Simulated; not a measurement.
# V_F in MgF2 (P4_2/mnm), charge +1, part 2 of 2

Aim: the structure, spin and electronic states of V_F in MgF2 (P4_2/mnm) with charge +1. The model is a cell of 72 host atoms with 1 F taken out.

Plane-wave PAW DFT, PBEsol; relaxation and single points of a defect supercell at fixed charge in a uniform background.

So far: The structure; Relaxing the atoms, PBEsol.

### 3. Levels and charges at this geometry

Level of this step: plane-wave PAW DFT, PBEsol; single point of a charged defect supercell on the structure relaxed with PBEsol; PAW set soft_1.

Defect states can disperse in a cell of this size, so the energy is taken again at a 2×2×2 shifted mesh, on the relaxed structure. This run also reports how far each state near the gap is spread.

The sampling is now a 2×2×2 shifted mesh.

The input, qp1.point/input.yaml:

```yaml
crystal:
  checkpoint: "../qp1.relax.run"
  host: checkpoint
total_charge: 1
basis:
  ecutwfc: 420
  xc_grid: 2
hamiltonian:
  xc: pbesol
  pseudopotentials: { kind: paw, paw: { folder: soft_1 }, xc_functional: pbe }
kpoints:
  mp_grid: { grid: [2, 2, 2], shift: [0.5, 0.5, 0.5] }
scf:
  occupations: { method: fermi_dirac, width: 0.01 }
  max_iter: 100
output:
  forces: true
  eigenvalues: true
  charged_corrections:
    epsilon: [2.03, 2.03, 2.06]
    static_epsilon: [5.73, 5.73, 4.84]
    defect_position: [0.401731, 0.598269, 0.5]
  eigenstates: { localisation: true }
  populations: true
  band_densities: [{ bands: [v1, v1] }, { bands: [c1, c1] }]
  write_density: true
  write_potential: true
  volumetric_format: npy
checkpoint:
  read: "../qp1.relax.run"
  write: "../qp1.point.run"
  compress: false
  write_wavefunctions: false
  write_every: 100000
```

Run with:

```
> dft run input.yaml --threads 4 --pin off --max-ram 7536MiB --backend cpu --events-out ev --progress --plain --runs-dir out
```

Numbers of over 12 decimals in the logs are rounded to 6 here.

What it wrote:

```text
[...]
Warning: at least one further symmetry operation maps every atom of the structure, as the run holds it, onto an atom to within 3.76e-5 (fractional), and is not used: no operation is sought that the atoms, as the run holds them, miss by more than 2.00e-5, [...]
crystal.checkpoint: the structure is that of <dir>, a `relax` run, at its step 5: its result, under pbesol at a charge of 1 e; 71 atoms read, 0 with a starting moment; crystal.structure_sha256 for this input is
[...]
Crystal: 71 atoms, lattice volume = 791.292 Å³
Basis set: ecut = 420 eV, 15483 PW (Γ), exchange–correlation on 128×128×128 points (8 copies of the dense FFT grid, shifted against one another)
Bands: 355, of which v1, the nominal top of the filled ones, is band 284 counted from 1 (283 counted from 0)
Symmetry: 1 space group operations
[...]
k-points: 4 of 8 (time reversal used)
[...]
Stability of the state it starts from, as read at its close in the unpolarized treatment: not read negative (Ritz values of 1 − χ₀K, real part plus size of imaginary part, from 1.0 to 1.2, by its mixing steps under no symmetry)
[...]
iter 1 solved again at ethr=3.19e-8 eV; its pass at ethr=3.10e-3 eV (dr2=1.81e-4 eV) is discarded
[...]
SCF iter   3: F=-83634.135571 eV  HF=-83634.135571 eV  |F-HF|=5.27e-9  |Δ(HF+E_count)|=   5.27e-7  Δρ=2.28e-6  dr2=1.89e-8  ethr=1.76e-11  ⟨swp⟩=11.0  Hψ=9479  notcnv=0
SCF 1 converged in 3 iterations: F = -83634.135571 eV  dr2 = 1.89e-8
[...]
SCF converged after 3 iterations
Free energy (F): -83634.135571 eV
[...]
Internal energy: -83634.135571 eV  (E = F + TS)
E sigma→0 (E₀):  -83634.135571 eV
Fermi energy:    5.437886 eV
[...]
--- Forces (eV/Å), atoms counted from 1 ---
  atom   1  Mg    -0.00072678    -0.00037186    -0.00007162
  atom   2  Mg    -0.00079355     0.00059234    -0.00035058
  [... 12 atoms left out ...]
  atom  15  F     -0.00005880     0.00022432     0.00019414
  [... 9 atoms left out ...]
  atom  25  Mg     0.00031913    -0.00030103     0.00010791
  [... 1 atom left out ...]
  atom  27  F      0.00052144     0.00089116    -0.00022661
  atom  28  F     -0.00016793    -0.00036821     0.00017470
  [... 3 atoms left out ...]
  atom  32  F      0.00028154     0.00080005    -0.00009161
  [... 1 atom left out ...]
  atom  34  F     -0.00075425    -0.00055321     0.00039967
  [... 12 atoms left out ...]
  atom  47  F     -0.00186879     0.00064949    -0.00028124
  [... 13 atoms left out ...]
  atom  61  Mg     0.00319402    -0.00286671     0.00106545
  [... 5 atoms left out ...]
  atom  67  Mg     0.00294495    -0.00308330    -0.00064079
  [... 2 atoms left out ...]
  atom  70  F     -0.00005650    -0.00006046     0.00008498
  [... 1 atom left out ...]
  max |Σ_I F_I| component: 4.36e-5 eV/Å
[...]
F Makov-Payne    = n/a  (the rows are of the electrons' constant alone; dft place-levels tells what screens the charge)
[...]
--- Band table (eV) ---
[...]
[... further k-points left out ...]
--- Löwdin populations: 71 sites ---
  site symbol       q [e]
     0     Mg      8.3425
     1     Mg      8.3415
  [... 12 atoms left out ...]
    14      F      7.7735
  [... 9 atoms left out ...]
    24     Mg      8.3287
  [... 1 atom left out ...]
    26      F      7.7737
    27      F      7.7737
  [... 3 atoms left out ...]
    31      F      7.7737
  [... 1 atom left out ...]
    33      F      7.7737
  [... 12 atoms left out ...]
    46      F      7.7693
  [... 13 atoms left out ...]
    60     Mg      8.3304
  [... 5 atoms left out ...]
    66     Mg      8.3304
  [... 2 atoms left out ...]
    69      F      7.7735
  [... 1 atom left out ...]
  spilling = 0.004284 (of n_electrons = 568.000000)
--- Band densities, each state counted as filled ---
  window                                       electrons  max residual (eV)  cut levels
  bands: [v1, v1]                               2.000000             1.0e-9           0
  bands: [c1, c1]                               2.000000             2.8e-5           0
```

The job ended after 91 s (4 threads of Arm Neoverse V1, shared host; peak memory 4.8 GiB; 6 min of CPU time).

Under PBEsol at a 2×2×2 shifted mesh the largest force component on this structure is 0.00 eV/Å.

From eigenstates.tsv, first k-point; energies on the run's zero. The participation number counts the atoms that a state is spread over, of 71; bands count from 0.

```
spin  band  energy (eV)  occupation  participation  largest share on  share
both   278        1.769        2.00           30.4               F58   0.06
both   279        1.807        2.00           27.2               F17   0.08
both   280        1.861        2.00           28.5               F45   0.08
both   281        1.867        2.00           17.8               F40   0.10
both   282        1.889        2.00           21.3                F5   0.09
both   283        2.059        2.00           36.6               F56   0.04
both   284        8.812        0.00           18.4              Mg61   0.11
both   285       10.022        0.00           61.0              Mg61   0.04
both   286       10.677        0.00           54.3               F47   0.04
both   287       10.802        0.00           56.1               F22   0.03
both   288       11.380        0.00           51.4                F6   0.04
```

Under PBEsol at the first k-point of a 2×2×2 shifted mesh, the highest filled state is spread over 37 of 71 atoms, and the lowest empty one, 6.75 eV above it, is spread over 18 of 71 atoms.

Valence electrons by atom (Löwdin), nearest atoms first, with the excess over far atoms of the same element, which can also hold differences between inequivalent host sites (the log counts sites from 0):

```
atom  distance from the centre (Å)  electrons  excess
Mg25                          2.24      8.329  -0.013
Mg67                          2.25      8.330  -0.012
Mg61                          2.25      8.330  -0.012
 F47                          2.45      7.769  -0.005
 F32                          2.72      7.774  -0.001
 F34                          2.72      7.774  -0.001
 F27                          2.72      7.774  -0.001
 F28                          2.72      7.774  -0.001
```

Smooth density of the highest filled band in the ab plane at fractional z = 0.500, through the centre, with atoms of Mg and F within 0.45 Å of it.

Ten steps, logarithmic in the rise over the least value, from '0' (0.00 Å⁻³) to '9' (0.10 Å⁻³), each cell a mean:
```
11443111111111146421112211
24673111111113579731111111
36632111111124797521111111
23421111111113563111100111
12111111111112232111111111
11111111111111111111111111
11111111111111111111111222
21111111111111111111112453
21111111111111111111123785
21111111111111111111137874
11111111111111111111136741
11232111111111112111123421
12564211111111134211111211
24896211111112355311111111
47974211111112553211111111
36741111111112331111110111
23321111111111111111111111
11111111111111111111111111
11111111111211111111111222
21100111113432111111112564
31100111236852111011134896
21111112489852111111259985
11111112477321111111247842
11221111233211122211234421
```
Columns run along a (9.3 Å), rows up along b (9.3 Å). Atoms in or near the plane, at fractional coordinates: Mg at (0.25, 0.25), F at (0.40, 0.10), F at (0.10, 0.40), Mg at (0.23, 0.77), F at (0.09, 0.91), Mg at (0.75, 0.25), F at (0.90, 0.10), F at (0.59, 0.41), Mg at (0.75, 0.75), F at (0.90, 0.60), F at (0.60, 0.90).

Smooth density of the lowest empty band in the ab plane at fractional z = 0.500, through the centre, with atoms of Mg and F within 0.45 Å of it.

Values in Å⁻³, 13 rows by 16 columns, each cell a mean:
```
0.00 0.00 0.00 0.00 0.00 0.00 0.00 0.00 0.00 0.00 0.00 0.00 0.00 0.00 0.00 0.00
0.00 0.01 0.00 0.00 0.00 0.00 0.00 0.00 0.00 0.02 0.00 0.00 0.00 0.00 0.00 0.00
0.00 0.00 0.00 0.01 0.01 0.01 0.02 0.01 0.01 0.00 0.00 0.00 0.00 0.00 0.00 0.00
0.00 0.00 0.00 0.01 0.02 0.05 0.05 0.03 0.02 0.01 0.00 0.00 0.00 0.00 0.00 0.00
0.00 0.00 0.00 0.02 0.05 0.08 0.08 0.07 0.04 0.02 0.01 0.00 0.00 0.00 0.01 0.00
0.00 0.00 0.00 0.01 0.04 0.06 0.09 0.09 0.05 0.02 0.01 0.00 0.00 0.00 0.01 0.00
0.00 0.00 0.00 0.01 0.02 0.04 0.06 0.05 0.02 0.02 0.00 0.00 0.00 0.00 0.00 0.00
0.00 0.01 0.01 0.00 0.01 0.01 0.02 0.01 0.02 0.10 0.01 0.00 0.00 0.00 0.00 0.00
0.00 0.00 0.00 0.00 0.00 0.00 0.00 0.00 0.00 0.00 0.01 0.01 0.00 0.00 0.00 0.00
0.00 0.00 0.00 0.00 0.00 0.00 0.00 0.00 0.00 0.00 0.00 0.00 0.00 0.00 0.00 0.00
0.00 0.00 0.00 0.00 0.00 0.00 0.00 0.00 0.00 0.00 0.00 0.00 0.00 0.00 0.00 0.00
0.00 0.00 0.00 0.00 0.00 0.00 0.01 0.00 0.00 0.00 0.00 0.00 0.00 0.00 0.00 0.00
0.00 0.00 0.00 0.00 0.00 0.00 0.00 0.00 0.00 0.00 0.00 0.00 0.00 0.00 0.00 0.00
```
Columns run along a (9.3 Å), rows up along b (9.3 Å). Atoms in or near the plane, at fractional coordinates: Mg at (0.25, 0.25), F at (0.40, 0.10), F at (0.10, 0.40), Mg at (0.23, 0.77), F at (0.09, 0.91), Mg at (0.75, 0.25), F at (0.90, 0.10), F at (0.59, 0.41), Mg at (0.75, 0.75), F at (0.90, 0.60), F at (0.60, 0.90).

Electrostatic potential energy in the ab plane at fractional z = 0.500, through the centre, with atoms of Mg and F within 0.45 Å of it. With pseudopotentials it is smooth inside the atoms' cores, unlike the true potential.

Values in eV, 13 rows by 16 columns, each cell a mean:
```
 -4 -30  -9   9   9  10   9   8   2 -23 -11  10  10  10   9   8
 -3 -31 -13  -2   0   6   9  10   1 -31 -20   4   4   7   9   9
 10   6  -9 -51 -43  -2   8  10  10   7   1 -31 -42  -7   7  10
 10   8  -5 -40 -33  -1   7   9  10   8   0 -40 -50 -10   7  10
 10   9   7   3   3   5   7   8   9   9   7   1  -1  -4 -27  -8
  8   9  10   9   9   8   7   7   7   9  10  10   9  -3 -31 -13
  6   0   6  10  10   9   8   7   4  -6   4  10  10  10   7   7
 -4 -38 -22   8   8   9   9   9 -11 -40 -18   8   8   9   9   9
  7 -12  -6  -8 -12   2   8  10   7  -6  -1 -10 -14   2   9  10
 11   9  -1 -48 -57 -12   7  10  10   8  -2 -49 -57 -12   7  10
 10   9   4 -19 -25  -3  -3   7  10   9   3 -17 -23  -3  -5   6
  9   9   9   7   7 -11 -39 -16   9   9   9   7   7 -12 -40 -15
  7   8  10  10  10   5 -10   0   7   9  10  10  10   6  -7   3
```
Columns run along a (9.3 Å; values clipped at the 3rd and 97th percentile), rows up along b (9.3 Å). Atoms in or near the plane, at fractional coordinates: Mg at (0.25, 0.25), F at (0.40, 0.10), F at (0.10, 0.40), Mg at (0.23, 0.77), F at (0.09, 0.91), Mg at (0.75, 0.25), F at (0.90, 0.10), F at (0.59, 0.41), Mg at (0.75, 0.75), F at (0.90, 0.60), F at (0.60, 0.90).

From the caveats of place-levels on the PBEsol run of this state at a 2×2×2 shifted mesh, each cut to its opening words:

- charge +1: its displacements don't fall off away from the defect: farther atoms stand 0.047 Å off the host's places

### 4. What came out

```yaml
charge: +1
total_moment: none, the run has no spin polarisation
energy_gained_in_the_first_finished_relaxation_of_this_state_as_set_up: 2.27 eV, from the randomly displaced start
largest_displacement_from_the_ideal_sites: 0.25 Å
atoms_nearest_to_the_centre: Mg 2.24, Mg 2.25, Mg 2.25, F 2.45, F 2.72, F 2.72, F 2.72, F 2.72, F 2.76, F 2.76, F 2.76, F 2.76 Å
correction_by_place_levels_image_charge_and_alignment_pbesol: 0.29 eV
highest_filled_state_at_the_first_k_point: spread over 37 of 71 atoms
lowest_empty_state_at_the_first_k_point: 6.75 eV above it, spread over 18 of 71 atoms
```

At charge +1 the cell relaxes by 2.27 eV from its start (a figure that depends in part on that start) in its first finished relaxation; after the last one (PBEsol) atoms stand up to 0.25 Å from the ideal sites; at the first k-point the highest filled state is spread over 37 of 71 atoms and the lowest empty one lies 6.75 eV above it. place-levels (PBEsol) holds charge +1 at 0 μB, and puts (+1/0) at 5.30 eV above the valence top, with a gap of 6.89 eV. The energy fell by 2.271 eV from the randomly displaced start; against the sites as typed, Mg25 ends farthest off, by 0.25 Å, once the mean shift is taken out. Against a neutral run at the same places, place-levels reads the difference in charge as narrow (1.51 Å where it is widest against the cell, wide from 1.59 Å); the carrier so read can be that of either run. Limits: PBEsol makes the gap too small and tends to spread out bound carriers.

[Logs are printed without paths, hosts, clocks, repeated set-up lines and the standing remarks that a program may print on its own settings, such as how far it seeks lower states.]

[Hosts, paths, dates, database ids (printed as entryN), source tags and the programs' standing remarks are cut or masked in the printed files.]

[A defect's name tells the site on which it was built; relaxed atoms can leave that site.]

[For some hosts the program warned that the k-mesh of the response run may be too coarse for force constants and the static dielectric constant; such warnings are not shown here.]
